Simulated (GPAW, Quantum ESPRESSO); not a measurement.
Consider Li2O (Fm-3m).

```
O Li
1.0
     0.00000    2.30500    2.30500
     2.30500    0.00000    2.30500
     2.30500    2.30500    0.00000
O Li
1 2
Cartesian
  0.0000 0.0000 0.0000
  3.4575 3.4575 3.4575
  1.1525 1.1525 1.1525
```

Absorber: atom 1, with 8 Li at 2.00 Å (cubic, site symmetry m-3m). Method: Quantum ESPRESSO XSpectra, PBE, full core hole (charged cell), 18-atom cell with 5.6 Å between holes, 5×4×5 k points, dipole transitions, Lorentzian half width 0.3 eV up to 4 eV, rising linearly to 2.5 eV at 25 eV (counted from xe0, 2.4 eV below the zero used here).

Where do the maxima of the O K edge fall?

Main maxima up to 24 eV above the zero (height): 1.9 eV (2.18), 7.1 eV (2.43) and 20.5 eV (0.85). A K edge sees empty p states on the absorber. The total-energy difference plus the lowest empty eigenvalue puts the zero at 540.22 eV. One term is added: -8.91 eV, since the hole is spin-paired here and a spin-polarised one costs that much less in the free atom (computed apart). The photon energy is then 531.31 eV. The functional and the charged cell's background leave an error of a few eV in such absolute values.

The O K spectrum (energy from the lowest empty level; intensity scaled to a mean of 1 over the first 20 eV; the points at xe0, where the cut of filled states can leave a spike, are interpolated):

```csv
E (eV),intensity
-2.0,0.04
-1.5,0.06
-1.0,0.07
-0.5,0.11
0.0,0.18
0.5,0.39
1.0,0.83
1.5,1.53
2.0,2.14
2.5,1.80
3.0,1.40
3.5,0.88
4.0,0.62
4.5,0.63
5.0,0.87
5.5,1.29
6.0,1.76
6.5,2.16
7.0,2.42
7.5,2.29
8.0,1.92
8.5,1.52
9.0,1.20
9.5,0.95
10.0,0.75
10.5,0.62
11.0,0.55
11.5,0.53
12.0,0.53
12.5,0.54
13.0,0.54
13.5,0.54
14.0,0.54
14.5,0.54
15.0,0.56
15.5,0.59
16.0,0.64
16.5,0.69
17.0,0.74
17.5,0.77
18.0,0.79
18.5,0.79
19.0,0.80
19.5,0.82
20.0,0.84
20.5,0.85
21.0,0.84
21.5,0.80
22.0,0.74
22.5,0.69
23.0,0.64
23.5,0.60
24.0,0.57
24.5,0.54
25.0,0.53
25.5,0.52
26.0,0.51
26.5,0.51
27.0,0.51
27.5,0.52
28.0,0.52
28.5,0.52
29.0,0.52
29.5,0.51
30.0,0.51
30.5,0.51
31.0,0.50
31.5,0.50
32.0,0.49
```

The holes are only 5.6 Å apart, so the shape is probably not converged with cell size; no larger cell was run here. The structure is a published determination, not relaxed.

Measured cost of the runs behind these results (PBE, Li2O, cutoff 50 Ry), on shared hosts:

| program | run | atoms | k-mesh | core hole | hardware | wall time |
| --- | --- | --- | --- | --- | --- | --- |
| Quantum ESPRESSO's pw.x | SCF | 3 | 10×10×10 | – | 4 MPI ranks of Arm Neoverse V1 | 5.3 s |
| Quantum ESPRESSO's pw.x | SCF | 18 | 4×4×4 | FCH | 4 MPI ranks of Arm Neoverse V1 | 79 s |
| Quantum ESPRESSO's xspectra.x | a stored spectrum broadened anew | 18 | 5×4×5 | FCH | 1 thread of Arm Neoverse V1 | 3.6 s |

Each time is that of one step. Some steps read the files of earlier runs, which need not all be listed here.

[Banner, clock and machine lines of the logs are left out without a mark of their own.]

[Logs are printed without paths, hosts, clocks, repeated set-up lines and the standing remarks that a program may print on its own settings, such as how far it seeks lower states.]

[Hosts, paths, dates, database ids (printed as entryN), source tags and the programs' standing remarks are cut or masked in the printed files.]

[Lists of maxima count a maximum above −3 eV only where it reaches 4 % of the highest in the window and stands out from its surroundings by 2 % of it (1.5 % where it reaches 55 %); shoulders and weaker maxima are passed over, and of the rest the first, up to two pre-edge ones and the few strongest are named.]

[This study's Quantum ESPRESSO runs used version 7.5.]
